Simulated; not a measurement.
# Bands by layer and vacuum level of bilayer T-ZrS2, part 2 of 2

Wanted: the bands by layer, the work function or ionisation potential, and valence spectra of bilayer T-ZrS2.

DFT, PBEsol, plane-wave PAW, default files, scalar-relativistic (the session's first sound run).

So far, gap on the k-mesh (eV): step 2 (relaxing the atoms) 0.958.

### Step 3. Layer-resolved bands, DOS and potential (continued)

Regions along c: top from 13.9 to 20.1 Å, middle from 9.8 to 13.9 Å.

States with weight above 0.08 nearest the zero at K of the zone, within the window kept, -4.6 to 4.9 eV (levels that the program groups as degenerate share a row):

| E (eV) | weight, total | weight, top | weight, middle |
| --- | --- | --- | --- |
| -3.38 | 2.00 | 0.94 | 0.13 |
| -3.13 | 1.00 | 0.33 | 0.35 |
| -2.01 | 2.00 | 0.75 | 0.49 |
| -1.91 | 1.00 | 0.34 | 0.33 |
| -1.79 | 2.00 | 0.61 | 0.79 |
| -1.44 | 1.00 | 0.24 | 0.53 |
| 2.30 | 1.00 | 0.40 | 0.20 |
| 2.39 | 1.00 | 0.41 | 0.18 |
| 3.02 | 2.00 | 0.81 | 0.37 |
| 3.25 | 2.00 | 0.81 | 0.38 |

States with weight above 0.08 nearest the zero at Γ of the zone, within the window kept, -4.6 to 4.9 eV (levels that the program groups as degenerate share a row):

| E (eV) | weight, total | weight, top | weight, middle |
| --- | --- | --- | --- |
| -2.79 | 2.00 | 0.68 | 0.64 |
| -2.75 | 2.00 | 0.70 | 0.59 |
| -1.44 | 1.00 | 0.34 | 0.32 |
| -0.25 | 1.00 | 0.31 | 0.39 |
| -0.14 | 2.00 | 0.54 | 0.91 |
| 0.00 | 2.00 | 0.54 | 0.91 |
| 1.57 | 2.00 | 0.82 | 0.36 |
| 1.61 | 2.00 | 0.82 | 0.35 |
| 2.48 | 1.00 | 0.34 | 0.31 |
| 2.70 | 1.00 | 0.29 | 0.41 |

States with weight above 0.08 nearest the zero at M of the zone, within the window kept, -4.6 to 4.9 eV (levels that the program groups as degenerate share a row):

| E (eV) | weight, total | weight, top | weight, middle |
| --- | --- | --- | --- |
| -2.63 | 1.00 | 0.27 | 0.45 |
| -2.48 | 1.00 | 0.33 | 0.34 |
| -2.41 | 1.00 | 0.43 | 0.13 |
| -2.22 | 1.00 | 0.17 | 0.65 |
| -1.62 | 1.00 | 0.37 | 0.27 |
| -1.14 | 1.00 | 0.31 | 0.38 |
| -0.89 | 1.00 | 0.27 | 0.45 |
| -0.86 | 1.00 | 0.31 | 0.39 |
| 0.97 | 1.00 | 0.38 | 0.25 |
| 1.06 | 1.00 | 0.31 | 0.38 |

The largest force component on a free atom is 0.082 eV/Å. The relaxation held a dispersion term that this run leaves out, so the two needn't agree; the term doesn't enter the levels.

### Step 4. With spin–orbit coupling

This step: DFT, PBEsol, plane-wave PAW, default files, with spin-orbit coupling.

Spin–orbit coupling splits and shifts levels of heavy atoms, so the bands are solved again with spinors.

The input, input.yaml:

```yaml
crystal:
  lattice:
    - [3.6299990409, -3.0e-10, 0.0]
    - [-1.8149995202, 3.1436713853, 0.0]
    - [0.0, 0.0, 23.76564]
  atoms:
    - { symbol: S, position: [0.3333333333, 0.6666666667, 0.6775613198] }
    - { symbol: Zr, position: [0.0, 0.0, 0.6168457856] }
    - { symbol: S, position: [0.6666666667, 0.3333333333, 0.5561291277] }
    - { symbol: S, position: [0.3333333333, 0.6666666667, 0.4438708723] }
    - { symbol: Zr, position: [0.0, 0.0, 0.3831542144] }
    - { symbol: S, position: [0.6666666667, 0.3333333333, 0.3224386802] }
kpoints:
  mp_grid: { grid: [12, 12, 1] }
  band_path:
    path:
      - [0.3333333333333, 0.3333333333333, 0.0]
      - [0.0, 0.0, 0.0]
      - [0.5, 0.0, 0.0]
      - [0.3333333333333, 0.3333333333333, 0.0]
    npoints: 20
scf:
  occupations: { method: fermi_dirac, width: 0.02 }
  n_extra_bands: 18
hamiltonian:
  xc: pbesol
  pseudopotentials: { kind: paw_fr }
output:
  forces: true
  write_potential: true
  volumetric_format: []
  fatbands: true
magnetization:
  noncollinear: true
  spin_orbit: true
```

Launch:

```
> dft run input.yaml --threads 4 --pin off --max-ram 10240MiB --backend cpu --events-out ev --progress --plain --runs-dir out
```

It took 88 s on 4 threads of Intel Xeon 6975P-C (Granite Rapids), shared host; peak memory 1.9 GiB.

This step gave:

```
free energy                                                         : -11807.9442 eV
Fermi energy                                                        : 0.7986 eV
gap on the k-mesh                                                   : 0.9228 eV
gap on the path                                                     : 0.9228 eV
least direct gap on the path                                        : 1.527 eV
valence top on path                                                 : 0 eV
ionisation potential, upper face                                    : 6.313 eV
upper vacuum level less the lowest empty level (Kohn–Sham affinity) : 5.39 eV
ionisation potential, lower face                                    : 6.313 eV
```

Electronic bands along the path, in eV, zero at the valence-band maximum; v1 is the highest filled band, c1 the lowest empty one:

| point | v4 | v3 | v2 | v1 | c1 | c2 | c3 | c4 |
| --- | --- | --- | --- | --- | --- | --- | --- | --- |
| K | -1.84 | -1.84 | -1.48 | -1.48 | 2.26 | 2.26 | 2.35 | 2.35 |
| halfway | -0.66 | -0.66 | -0.57 | -0.57 | 1.90 | 1.90 | 2.02 | 2.02 |
| Γ | -0.08 | -0.08 | 0.00 | 0.00 | 1.53 | 1.53 | 1.53 | 1.53 |
| halfway | -0.77 | -0.77 | -0.35 | -0.35 | 1.33 | 1.33 | 1.37 | 1.37 |
| M | -0.98 | -0.98 | -0.86 | -0.86 | 0.92 | 0.92 | 1.02 | 1.02 |
| halfway | -1.47 | -1.47 | -1.16 | -1.16 | 1.62 | 1.62 | 1.78 | 1.78 |
| K | -1.84 | -1.84 | -1.48 | -1.48 | 2.26 | 2.26 | 2.35 | 2.35 |

The two runs compared:

| quantity | this run | base run | difference |
| --- | --- | --- | --- |
| ionisation potential, upper face (eV) | 6.3127 | 6.3562 | -0.0435 |
| upper vacuum level less the lowest empty level (Kohn–Sham affinity) (eV) | 5.39 | 5.3907 | -7.0e-4 |
| gap on the k-mesh (eV) | 0.92276 | 0.96557 | -0.0428 |

One result that differs is the gap on the k-mesh, 0.923 eV against 0.966 eV.

### Step 5. What came out

| Quantity | Value |
| --- | --- |
| ionisation potential | 6.36 eV |
| electron affinity (Kohn–Sham) | 5.39 eV |

The valence top of bilayer T-ZrS2 lies 6.36 eV below the vacuum and the lowest empty level 5.39 eV without spin–orbit coupling (6.31 and 5.39 eV with it). The gap on the path is indirect, from Γ to M; with spin–orbit coupling it is indirect, from Γ to M, 0.92 eV. At 21.2 eV the valence spectrum has its highest listed peaks within 9.85 eV at 1.2 eV (S 3p), 2.5 eV (S 3p) and 3.3 eV (S 3p). At 1486.7 eV the valence spectrum has its highest listed peaks within 13 eV at 1.2 eV (S 3p), 2.5 eV (mixed, S 3p leading), 3.3 eV (mixed, S 3p leading) and 11.5 eV (S 3s), and the deeper Zr 4p line at 26.8 eV is higher still (without the spin–orbit splitting that a measurement shows). The shell named is the one with most of the intensity, cross sections included, not always the one with most states there. With spin-orbit coupling on, the ionisation potential moves from 6.36 to 6.31 eV. The in-plane lattice is the parent's, not this functional's own, and band edges are sensitive to such strain. The affinity uses the Kohn–Sham gap, which is too small, so the true affinity is lower and the true ionisation potential usually higher.

[Logs are printed without paths, hosts, clocks, repeated set-up lines and the standing remarks that a program may print on its own settings, such as how far it seeks lower states.]

[Hosts, paths, dates, database ids (printed as entryN), source tags and the programs' standing remarks are cut or masked in the printed files.]

[Maps of the electrostatic potential energy from the program leave out the sawtooth potential of an applied field or a dipole correction, so their vacuum need not be flat; work functions include it.]
